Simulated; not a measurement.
# The interstitial Mg_i (void) in SiC (P6_3mc) at charge 0

Aim: the structure, spin and electronic states of Mg_i (void) in SiC (P6_3mc) with charge 0. The model is a cell of 108 host atoms with 1 Mg put in.

Program: an electronic-structure code. Level of theory: plane-wave PAW DFT, r2SCAN; relaxation and single points of a defect supercell. Results are calculated unless marked as measured.

### Step 1. Starting point

The cell holds 109 atoms: 54 Si, 54 C and 1 Mg. Its edges and angles: a = 9.236 Å, b = 9.236 Å, c = 15.108 Å, α = 90.0°, β = 90.0°, γ = 120.0°. It derives from SiC (space group P6_3mc). Nearest the centre at fractional (0.111, 0.222, 0.437): Mg109 at 0.00 Å, Si5 at 2.01 Å, Si53 at 2.01 Å, Si17 at 2.01 Å, C8 at 2.01 Å, C56 at 2.01 Å, C20 at 2.01 Å, Si74 at 2.37 Å.

The host's dielectric constants go in as inputs: (7.09, 7.09, 7.35) for the electrons alone, (10.43, 10.43, 10.95) with the ions, computed on the host (DFPT, PBEsol, on the r2SCAN cell), and a cell off the functional's own equilibrium shifts the ionic part.

The cell's shortest repeat is 9.2 Å.

The total moment is held at 2 μB.

### Step 2. Relaxing the atoms, r2SCAN

Each atom starts 0.05 Å or so off its site in a random direction: a symmetric start keeps its symmetry, and would miss off-centre moves and Jahn–Teller distortions. Forces are taken at one point at (¼, ¼, ¼). The moment is locked at 2 μB to get this spin state; other moments, where tried, are runs of their own.

Input file q0_M2.relax/input.yaml:

```yaml
crystal:
  lattice:
    - [3.07866498, 0.0, 0.0]
    - [-1.53933249, 2.66620208, 0.0]
    - [0.0, 0.0, 15.1078644]
  atoms:
    - { symbol: Si, position: [0.33333333, 0.66666667, 0.8329854] }
    - { symbol: Si, position: [0.66666667, 0.33333333, 0.3329854] }
    - { symbol: Si, position: [0.66666667, 0.33333333, 0.66650102] }
    - { symbol: Si, position: [0.33333333, 0.66666667, 0.16650102] }
    - { symbol: Si, position: [0.0, 0.0, 0.49972248] }
    - { symbol: Si, position: [0.0, 0.0, 0.99972248] }
    - { symbol: C, position: [0.0, 0.0, 0.87436694] }
    - { symbol: C, position: [0.0, 0.0, 0.37436694] }
    - { symbol: C, position: [0.33333333, 0.66666667, 0.70799668] }
    - { symbol: C, position: [0.66666667, 0.33333333, 0.20799668] }
    - { symbol: C, position: [0.66666667, 0.33333333, 0.54152848] }
    - { symbol: C, position: [0.33333333, 0.66666667, 0.04152848] }
  supercell: [3, 3, 1]
  defects:
    - { interstitial: { symbol: Mg, position: [0.111111, 0.222222, 0.437048] } }
basis:
  ecutwfc: 500
  xc_grid: 2
hamiltonian:
  xc: r2scan
  pseudopotentials: { kind: paw, paw: { folder: soft_1 } }
kpoints:
  mp_grid: { grid: [1, 1, 1], shift: [0.25, 0.25, 0.25] }
magnetization:
  spin_polarized: true
  initial_magnetization: 2
  spin_locking: { lock_magnetization: hard }
scf:
  occupations: { method: fixed }
  max_iter: 100
output:
  forces: true
  charged_corrections:
    epsilon: [7.09, 7.09, 7.35]
    static_epsilon: [10.43, 10.43, 10.95]
relax:
  f_tol: 0.02
  max_steps: 80
  random_displacement: { amplitude: 0.05, seed: 443 }
checkpoint:
  write: "../q0_M2.relax.run"
  compress: false
  write_wavefunctions: true
  write_every: 100000
```

Run with:

```console
$ dft run input.yaml --threads 4 --pin off --max-ram 15073MiB --backend cpu --events-out ev --progress --plain --runs-dir out
```

Numbers of over 12 decimals in the logs are rounded to 6 here.

The program printed:

```text
[... repeated set-up lines and file paths are left out, and long positions are rounded to six places ...]
Warning: This run holds its total moment fixed (magnetization.spin_locking.lock_magnetization: hard) and mixes its density by anderson or broyden (scf.mixing.algorithm, typed or taken by auto). [...]
Engine: dft, aarch64-unknown-linux-gnu
Pseudopotentials: kind: paw
Pseudopotential: Si, paw, valence charge 4, recommended cutoff 500 eV (meta_gga), soft_1/Si.paw
Pseudopotential: C, paw, valence charge 4, recommended cutoff 500 eV (meta_gga), soft_1/C.paw
Pseudopotential: Mg, paw, valence charge 10, recommended cutoff 500 eV (meta_gga), soft_1/Mg.paw
Functional definition: r2SCAN
  parameter k0 = 0.174
  parameter k1 = 0.065
  parameter a1 = 4.9479
  exchange = r2scan_x(k0 = k0, k1 = k1, a1 = a1)
  correlation = r2scan_c
Crystal: 109 atoms, lattice volume = 1116.095 Å³
Basis set: ecut = 500 eV, 28399 PW (Γ), exchange–correlation on 144×144×240 points (8 copies of the dense FFT grid, shifted against one another)
Bands: 331, of which v1, the nominal top of the filled ones, is band 221 counted from 1 (220 counted from 0)
Symmetry: 1 space group operations
k-points: 1
Non-local potential: Si, projectors of the file, l = 0: 2, l = 1: 2, l = 2: 1
Non-local potential: C, projectors of the file, l = 0: 2, l = 1: 2, l = 2: 1
Non-local potential: Mg, projectors of the file, l = 0: 3, l = 1: 2, l = 2: 1
PAW form: soft (Blöchl's): semilocal exchange-correlation on the pseudo side does not see the compensation charge
PAW frozen core: Si, regenerated for the run's functional (the file was generated under x = pbe(κ = 0.804, μ = 0.219515), c = pbe(β = 0.066725))
PAW frozen core: C, regenerated for the run's functional (the file was generated under x = pbe(κ = 0.804, μ = 0.219515), c = pbe(β = 0.066725))
PAW frozen core: Mg, regenerated for the run's functional (the file was generated under x = pbe(κ = 0.804, μ = 0.219515), c = pbe(β = 0.066725))
PAW one-centre angular grid: Si, 302 points (default); XC on 160 Gauss nodes
PAW one-centre angular grid: C, 302 points (default); XC on 219 of its mesh's 2255 points in the sphere
PAW one-centre angular grid: Mg, 302 points (default); XC on 224 Gauss nodes
Initial density: superposition of atomic densities (chi_scale 0.1, normalization cell, long waves kept (reshape's long-wave potential 0.42 eV rms))
Starting moments: Σ|m| = 2 μB on 109 of 109 sites
Initial wavefunctions: pseudopotential atomic-orbital guess
Functional: x = r2scan, c = r2scan; τ floored in thin density (d = 2e-4 eV/Å³)
SCF iter   1: F=—  HF=-50119.984905 eV  |F-HF|=—  |Δ(HF+E_count)|=         —  Δρ=7.16e-2 (↑7.10e-2 ↓7.16e-2)  dr2=2.86e2  dr2_τ=7.40e0  dr2_m=5.50e-2  M=2.000 μB ∫|m|=2.002 μB  β_m=1.20  ethr=3.10e-3  ⟨swp⟩=5.0  Hψ=2254  notcnv=0  defer=206
preconditioner: auto → Resta (q_TF=auto, 2.338 Å⁻¹)  ε∞=3.9  [insulator: Δε(μ)=0.095 eV  Ē_g=13.710 eV  n_scr=244 (ndim 8)  ℏωp=23.2 eV  f_vac=0.000  ε∞_Penn≈3.9]
spin=Collinear: Resta preconditioning applied to the charge; magnetization (m = ρ↑ − ρ↓) channel mixes plain (no charge-response kernel on spin).
SCF iter   2: F=—  HF=-50064.218797 eV  |F-HF|=—  |Δ(HF+E_count)|=    5.58e1  Δρ=4.18e-2 (↑4.15e-2 ↓4.18e-2)  dr2=9.46e1  dr2_τ=3.76e-1  dr2_m=4.28e-3  M=2.000 μB ∫|m|=2.121 μB  β_m=1.20  ethr=3.10e-3  ⟨swp⟩=3.0  Hψ=1130  notcnv=0  defer=213  κ⁻¹=1.0e0(r=1)
SCF iter   3: F=—  HF=-50046.338214 eV  |F-HF|=—  |Δ(HF+E_count)|=    1.79e1  Δρ=1.57e-2 (↑1.56e-2 ↓1.57e-2)  dr2=7.72e0  dr2_τ=3.58e-2  dr2_m=1.09e-2  M=2.000 μB ∫|m|=2.302 μB  β_m=1.20  ethr=3.10e-3  ⟨swp⟩=3.5  Hψ=1016  notcnv=0  defer=213  κ⁻¹=6.3e-2(r=2)
SCF iter   4: F=—  HF=-50047.157124 eV  |F-HF|=—  |Δ(HF+E_count)|=   8.19e-1  Δρ=1.05e-2 (↑1.05e-2 ↓1.04e-2)  dr2=2.81e0  dr2_τ=1.48e-2  dr2_m=1.38e-3  M=2.000 μB ∫|m|=2.183 μB  β_m=1.20  ethr=1.75e-3  ⟨swp⟩=3.0  Hψ=950  notcnv=0  defer=215  κ⁻¹=3.7e-3(r=3)
SCF iter   5: F=—  HF=-50047.605969 eV  |F-HF|=—  |Δ(HF+E_count)|=   4.49e-1  Δρ=1.51e-3 (↑1.41e-3 ↓1.51e-3)  dr2=1.40e-1  dr2_τ=6.76e-4  dr2_m=4.66e-3  M=2.000 μB ∫|m|=2.107 μB  β_m=1.20  ethr=6.37e-4  ⟨swp⟩=3.5  Hψ=842  notcnv=0  defer=216  κ⁻¹=3.3e-4(r=4)
SCF iter   6: F=—  HF=-50047.635631 eV  |F-HF|=—  |Δ(HF+E_count)|=   2.97e-2  Δρ=9.20e-4 (↑9.20e-4 ↓9.16e-4)  dr2=5.24e-2  dr2_τ=2.07e-4  dr2_m=4.86e-4  M=2.000 μB ∫|m|=2.099 μB  β_m=1.20  ethr=3.17e-5  ⟨swp⟩=3.5  Hψ=1015  notcnv=0  defer=215  κ⁻¹=1.9e-4(r=5)
SCF iter   7: F=—  HF=-50047.642544 eV  |F-HF|=—  |Δ(HF+E_count)|=   6.91e-3  Δρ=4.57e-4 (↑4.57e-4 ↓4.49e-4)  dr2=1.12e-2  dr2_τ=4.77e-5  dr2_m=1.27e-4  M=2.000 μB ∫|m|=2.114 μB  β_m=1.20  ethr=1.19e-5  ⟨swp⟩=4.0  Hψ=902  notcnv=0  defer=216  κ⁻¹=3.2e-5(r=6)
SCF iter   8: F=—  HF=-50047.643199 eV  |F-HF|=—  |Δ(HF+E_count)|=   6.56e-4  Δρ=3.62e-4 (↑3.48e-4 ↓3.62e-4)  dr2=4.36e-3  dr2_τ=2.29e-5  dr2_m=3.56e-5  M=2.000 μB ∫|m|=2.114 μB  β_m=1.20  ethr=2.54e-6  ⟨swp⟩=2.0  Hψ=458  notcnv=0  defer=216  κ⁻¹=7.1e-6(r=7)
SCF iter   9: F=—  HF=-50047.643948 eV  |F-HF|=—  |Δ(HF+E_count)|=   7.49e-4  Δρ=1.67e-4 (↑1.67e-4 ↓1.56e-4)  dr2=2.56e-3  dr2_τ=4.88e-6  dr2_m=1.84e-5  M=2.000 μB ∫|m|=2.110 μB  β_m=1.20  ethr=9.85e-7  ⟨swp⟩=2.0  Hψ=1100  notcnv=0  defer=216  κ⁻¹=4.5e-7(r=8)
SCF iter  10: F=—  HF=-50047.644060 eV  |F-HF|=—  |Δ(HF+E_count)|=   1.13e-4  Δρ=8.28e-5 (↑8.27e-5 ↓8.28e-5)  dr2=3.05e-4  dr2_τ=1.21e-6  dr2_m=7.05e-6  M=2.000 μB ∫|m|=2.108 μB  β_m=1.20  ethr=5.79e-7  ⟨swp⟩=2.0  Hψ=594  notcnv=0  defer=216  κ⁻¹=7.1e-7(r=8)
SCF iter  11: F=—  HF=-50047.644156 eV  |F-HF|=—  |Δ(HF+E_count)|=   9.58e-5  Δρ=2.55e-5 (↑2.55e-5 ↓2.43e-5)  dr2=1.29e-4  dr2_τ=1.28e-7  dr2_m=1.18e-6  M=2.000 μB ∫|m|=2.108 μB  β_m=1.20  ethr=6.89e-8  ⟨swp⟩=2.5  Hψ=861  notcnv=0  defer=216  κ⁻¹=5.3e-6(r=8)
SCF iter  12: F=—  HF=-50047.644153 eV  |F-HF|=—  |Δ(HF+E_count)|=   3.16e-6  Δρ=1.18e-5 (↑1.18e-5 ↓1.14e-5)  dr2=6.92e-6  dr2_τ=2.58e-8  dr2_m=1.26e-7  M=2.000 μB ∫|m|=2.109 μB  β_m=1.20  ethr=2.26e-9  ⟨swp⟩=2.5  Hψ=2006  notcnv=0  κ⁻¹=2.9e-6(r=8)
SCF iter  13: F=-50047.644152 eV  HF=-50047.644153 eV  |F-HF|=5.99e-7  |Δ(HF+E_count)|=   5.55e-7  Δρ=6.90e-6 (↑6.83e-6 ↓6.90e-6)  dr2=1.64e-6  dr2_τ=8.69e-9  dr2_m=1.23e-8  M=2.000 μB ∫|m|=2.109 μB  ethr=1.57e-9  ⟨swp⟩=3.0  Hψ=1492  notcnv=0
SCF 1 converged in 13 iterations: F = -50047.644152 eV  dr2 = 1.64e-6
  greatest PAW one-centre occupation: 1.000 electrons in one spin orbital (limit 2), on the Mg atom at site 108 (counted from 0), in its partial waves of l = 0
[...]
relax step   5: F+E_penalty+E_count = -50054.88023725 eV  Δ(F+E_penalty+E_count) = -1.545e-2 eV  max|allowed force component| = 6.916e-2 eV/Å  Δτ_max = 0.0535 Å  (8 SCF iters, dr2 threshold 1.49e-5 eV, accepted)
SCF iter   1: F=—  HF=-50054.884279 eV  |F-HF|=—  |Δ(HF+E_count)|=         —  Δρ=3.58e-4 (↑3.52e-4 ↓3.58e-4)  dr2=6.56e-3  dr2_τ=1.55e-3  dr2_m=8.63e-7  M=2.000 μB ∫|m|=2.090 μB  β_m=1.20  ethr=1.65e-5  ⟨swp⟩=5.0  Hψ=1250  notcnv=0  defer=216
SCF iter   2: F=—  HF=-50054.884116 eV  |F-HF|=—  |Δ(HF+E_count)|=   1.63e-4  Δρ=2.67e-4 (↑2.67e-4 ↓2.67e-4)  dr2=3.16e-3  dr2_τ=3.00e-6  dr2_m=1.06e-6  M=2.000 μB ∫|m|=2.090 μB  β_m=1.20  ethr=1.48e-6  ⟨swp⟩=1.5  Hψ=680  notcnv=0  defer=216  κ⁻¹=1.0e0(r=1)
SCF iter   3: F=—  HF=-50054.883518 eV  |F-HF|=—  |Δ(HF+E_count)|=   5.98e-4  Δρ=1.50e-4 (↑1.50e-4 ↓1.50e-4)  dr2=9.26e-4  dr2_τ=1.39e-6  dr2_m=2.65e-7  M=2.000 μB ∫|m|=2.090 μB  β_m=1.20  ethr=7.16e-7  ⟨swp⟩=2.5  Hψ=803  notcnv=0  defer=216  κ⁻¹=1.8e-1(r=2)
SCF iter   4: F=—  HF=-50054.883319 eV  |F-HF|=—  |Δ(HF+E_count)|=   1.99e-4  Δρ=4.58e-5 (↑4.58e-5 ↓4.56e-5)  dr2=9.03e-5  dr2_τ=2.70e-7  dr2_m=5.85e-7  M=2.000 μB ∫|m|=2.090 μB  β_m=1.20  ethr=2.09e-7  ⟨swp⟩=2.0  Hψ=828  notcnv=0  defer=216  κ⁻¹=3.2e-2(r=3)
SCF iter   5: F=—  HF=-50054.882884 eV  |F-HF|=—  |Δ(HF+E_count)|=   4.35e-4  Δρ=3.01e-5 (↑3.00e-5 ↓3.01e-5)  dr2=3.43e-5  dr2_τ=1.15e-7  dr2_m=5.07e-8  M=2.000 μB ∫|m|=2.090 μB  β_m=1.20  ethr=2.04e-8  ⟨swp⟩=2.5  Hψ=882  notcnv=0  defer=215  κ⁻¹=3.9e-3(r=4)
SCF iter   6: F=—  HF=-50054.882890 eV  |F-HF|=—  |Δ(HF+E_count)|=   6.23e-6  Δρ=1.31e-5 (↑1.31e-5 ↓1.25e-5)  dr2=1.11e-5  dr2_τ=2.71e-8  dr2_m=8.92e-8  M=2.000 μB ∫|m|=2.090 μB  β_m=1.20  ethr=7.75e-9  ⟨swp⟩=2.5  Hψ=755  notcnv=0  defer=215  κ⁻¹=1.1e-4(r=5)
SCF iter   7: F=—  HF=-50054.882891 eV  |F-HF|=—  |Δ(HF+E_count)|=   9.78e-7  Δρ=6.06e-6 (↑6.06e-6 ↓5.93e-6)  dr2=2.40e-6  dr2_τ=6.07e-9  dr2_m=2.96e-8  M=2.000 μB ∫|m|=2.090 μB  β_m=1.20  ethr=2.50e-9  ⟨swp⟩=2.0  Hψ=686  notcnv=0  defer=215  κ⁻¹=5.3e-5(r=6)
SCF iter   8: F=—  HF=-50054.882891 eV  |F-HF|=—  |Δ(HF+E_count)|=   3.30e-7  Δρ=1.85e-6 (↑1.85e-6 ↓1.83e-6)  dr2=4.35e-7  dr2_τ=7.45e-10  dr2_m=5.45e-9  M=2.000 μB ∫|m|=2.090 μB  β_m=1.20  ethr=5.44e-10  ⟨swp⟩=2.0  Hψ=791  notcnv=0  defer=215  κ⁻¹=3.1e-5(r=7)
SCF iter   9: F=-50054.882891 eV  HF=-50054.882891 eV  |F-HF|=1.25e-8  |Δ(HF+E_count)|=   3.52e-8  Δρ=8.72e-7 (↑8.72e-7 ↓8.40e-7)  dr2=2.59e-8  dr2_τ=1.34e-10  dr2_m=2.58e-10  M=2.000 μB ∫|m|=2.090 μB  ethr=2.26e-11  ⟨swp⟩=3.0  Hψ=1761  notcnv=0
SCF 6 converged in 9 iterations: F = -50054.882891 eV  dr2 = 2.59e-8
relax step   6: F+E_penalty+E_count = -50054.88289135 eV  Δ(F+E_penalty+E_count) = -2.654e-3 eV  max|allowed force component| = 1.602e-2 eV/Å  Δτ_max = 0.0074 Å  (9 SCF iters, accepted)
NSCF: frozen V_eff on 1 k-points
the band table was solved once a step of the walk had ended and its energy, with any forces and stress, was formed, with the checks that follow a solve (3488 applications of the Hamiltonian). They found nothing against the state; [...]
iter 1 solved again at ethr=5.92e-12 eV; its pass at ethr=3.10e-3 eV (dr2=2.62e-8 eV) is discarded
SCF iter   1: F=—  HF=-50054.882891 eV  |F-HF|=—  |Δ(HF+E_count)|=         —  Δρ=8.72e-7 (↑8.72e-7 ↓8.40e-7)  dr2=2.61e-8  dr2_τ=1.35e-10  dr2_m=2.55e-10  M=2.000 μB ∫|m|=2.090 μB  β_m=1.20  ethr=5.92e-12  ⟨swp⟩=1.0  Hψ=1840  notcnv=0
SCF iter   2: F=-50054.882891 eV  HF=-50054.882891 eV  |F-HF|=9.95e-9  |Δ(HF+E_count)|=   9.11e-9  Δρ=6.37e-7 (↑6.36e-7 ↓6.37e-7)  dr2=1.26e-8  dr2_τ=7.25e-11  dr2_m=1.11e-11  M=2.000 μB ∫|m|=2.090 μB  ethr=5.89e-12  ⟨swp⟩=2.0  Hψ=1112  notcnv=0
SCF 7 converged in 2 iterations: F = -50054.882891 eV  dr2 = 1.26e-8
NSCF: frozen V_eff on 1 k-points
the band table was solved once a step of the walk had ended and its energy, with any forces and stress, was formed, with the checks that follow a solve (2126 applications of the Hamiltonian). They found nothing against the state; [...]
SCF converged after 2 iterations
Stability not checked: this state was not tested for a lower state beside it, because the mixer in use, unlike msr1, does not test its closes by its own steps (another_mixer; see scf.mixing.algorithm and scf.lower_state_search)
Magnetization: 2.0000 μB (222.0000 up, 220.0000 down)
Absolute magnetization: 2.0944 μB (∫|ρ↑−ρ↓|, with the PAW one-centre terms)
Spin contamination: 0.0018 ħ² per cell (⟨S²⟩ above its minimum at these occupations)
Per-site moments (μB) at R_I (Å): [(0.00239919, 0.775139), (0.00290754, 0.759379), (0.00743726, 0.772862), [... 106 left out ...]
Free energy (F): -50054.882891 eV
Harris-Foulkes:  -50054.882891 eV  (|F-HF|=9.95e-9)
Internal energy: -50054.882891 eV  (E = F + TS)
E sigma→0 (E₀):  -50054.882891 eV
Fermi energy:    12.222050 (↑ 12.222050, ↓ 9.286076) eV
--- Per-component energies (eV) ---
  E_band       = 1097.125974
  E_kinetic    = 7301.649574
  E_local      = -7231.799219  (includes V_loc(G=0)·N_el)
  E_nonlocal   = 2576.552394
  E_hartree    = 2560.210066
  E_xc         = -5511.583817
  E_vxc        = -6411.246707  (∫ρ·V_xc dr)
  E_paw        = -33776.446589  (= ΣΔE_a)
  E_vpaw       = -557.629292  (= ΣTr[D̂ρ^β])
  E_aug_tail   = 0.000781  (compensation charges beyond the density's cutoff)
  E_vtau       = 299.178015  (kinetic-family band-sum trace: ∫τ·v_τ [+ j·A + Jᵃ·Aᵃ] dr)
  E_ewald      = -15967.974697
  E_core_change = -5.491385  (= ΣΔE_core)
  E_smearing   = -0.000000  (= −TS)
  E_closure    = 0.000000  (closes the sum)
  Σ components = -50054.882891   (vs F -50054.882891, Δ=0.00e0)
--- Forces (eV/Å), atoms counted from 1 ---
  atom   1  Si    -0.00285157     0.00114729     0.00067605
  atom   2  Si     0.00458603     0.00133758     0.00145081
  [... 2 atoms left out ...]
  atom   5  Si    -0.00145312     0.00709020    -0.00012587
  [... 2 atoms left out ...]
  atom   8  C     -0.00134395     0.01411401    -0.00529111
  [... 5 atoms left out ...]
  atom  14  Si     0.00366858    -0.00323894     0.00514130
  [... 2 atoms left out ...]
  atom  17  Si     0.00298301    -0.00254165    -0.00773655
  [... 2 atoms left out ...]
  atom  20  C      0.01605349    -0.01282437     0.00752059
  [... 32 atoms left out ...]
  atom  53  Si    -0.00468251    -0.00162789    -0.00121606
  [... 2 atoms left out ...]
  atom  56  C     -0.01448834    -0.01175328    -0.00460828
  [... 17 atoms left out ...]
  atom  74  Si     0.00898164     0.00446332     0.01301298
  [... 34 atoms left out ...]
  atom 109  Mg    -0.01102319     0.00243067    -0.00679764
  max |Σ_I F_I| component: 4.93e-2 eV/Å
--- Band table (eV) ---
  k-point 0 ↑: bands = ["-68.3462", "-33.4916", "-33.4889", "-33.4876", [... 323 left out ...] "18.2607", "18.2951", "18.3061", "18.3449"]
  k-point 0 ↓: bands = ["-68.3412", "-33.4842", "-33.4826", "-33.4803", [... 323 left out ...] "18.3043", "18.3351", "18.3473", "18.3790"]
--- Relaxed structure (6 steps of the walk, 6 accepted, 0 SCFs on fresh bases) ---
  F+E_penalty+E_count = -50054.88289135 eV   max|allowed force component| = 1.602e-2 eV/Å
  atoms:
    - { symbol: Si, position: [0.112168, 0.220862, 0.833177] }
    - { symbol: Si, position: [0.225608, 0.107130, 0.327666] }
    [... 2 atoms left out ...]
    - { symbol: Si, position: [-0.012148, -0.021448, 0.508099] }
    [... 2 atoms left out ...]
    - { symbol: C, position: [-0.004592, -0.002334, 0.374499] }
    [... 5 atoms left out ...]
    - { symbol: Si, position: [0.226308, 0.457196, 0.327700] }
    [... 2 atoms left out ...]
    - { symbol: Si, position: [-0.012055, 0.344694, 0.508286] }
    [... 2 atoms left out ...]
    - { symbol: C, position: [-0.003955, 0.336911, 0.374906] }
    [... 32 atoms left out ...]
    - { symbol: Si, position: [0.353959, 0.344644, 0.508199] }
    [... 2 atoms left out ...]
    - { symbol: C, position: [0.335067, 0.337303, 0.374537] }
    [... 17 atoms left out ...]
    - { symbol: Si, position: [0.875613, 0.106430, 0.327637] }
    [... 34 atoms left out ...]
    - { symbol: Mg, position: [0.109375, 0.223387, 0.434622] }
```

Wall time 9.5 min (4 threads of Arm Neoverse V1, shared host); peak memory 5.4 GiB; 37 min of CPU time.

Relaxation path:

```tsv
step	energy less that of the first step (eV)	largest force component (eV/Å)
1	0.0000	9.3284
2	-5.9943	2.6576
3	-7.2081	0.3925
4	-7.2206	0.4889
5	-7.2361	0.0692
6	-7.2387	0.0160
```

The atoms that moved most (Å, from the sites as typed, ahead of the random displacement, the mean shift of all atoms taken out):

```tsv
atom	dx	dy	dz	length
Si17	-0.161	0.092	0.127	0.225
Si5	-0.011	-0.170	0.124	0.211
Si53	0.141	0.092	0.126	0.210
Si74	-0.099	-0.036	-0.083	0.134
Si14	-0.019	0.103	-0.082	0.133
C95	-0.080	0.043	0.058	0.108
Si2	0.052	-0.031	-0.083	0.102
C107	-0.007	-0.084	0.058	0.102
```

The largest force component ends at 0.0160 eV/Å, within the tolerance of 0.02 eV/Å. The energy fell by 7.24 eV, counted from the randomly displaced start.

Neighbours of Mg109 at the end:

```tsv
atom	distance (Å)
C56	2.021
C8	2.021
C20	2.026
Si17	2.238
Si53	2.250
Si5	2.251
C23	2.377
C83	2.379
C11	2.397
```

[end of part 1 of 2]

[Logs are printed without paths, hosts, clocks, repeated set-up lines and the standing remarks that a program may print on its own settings, such as how far it seeks lower states.]

[Hosts, paths, dates, database ids (printed as entryN), source tags and the programs' standing remarks are cut or masked in the printed files.]

[A defect's name tells the site on which it was built; relaxed atoms can leave that site.]

[For some hosts the program warned that the k-mesh of the response run may be too coarse for force constants and the static dielectric constant; such warnings are not shown here.]
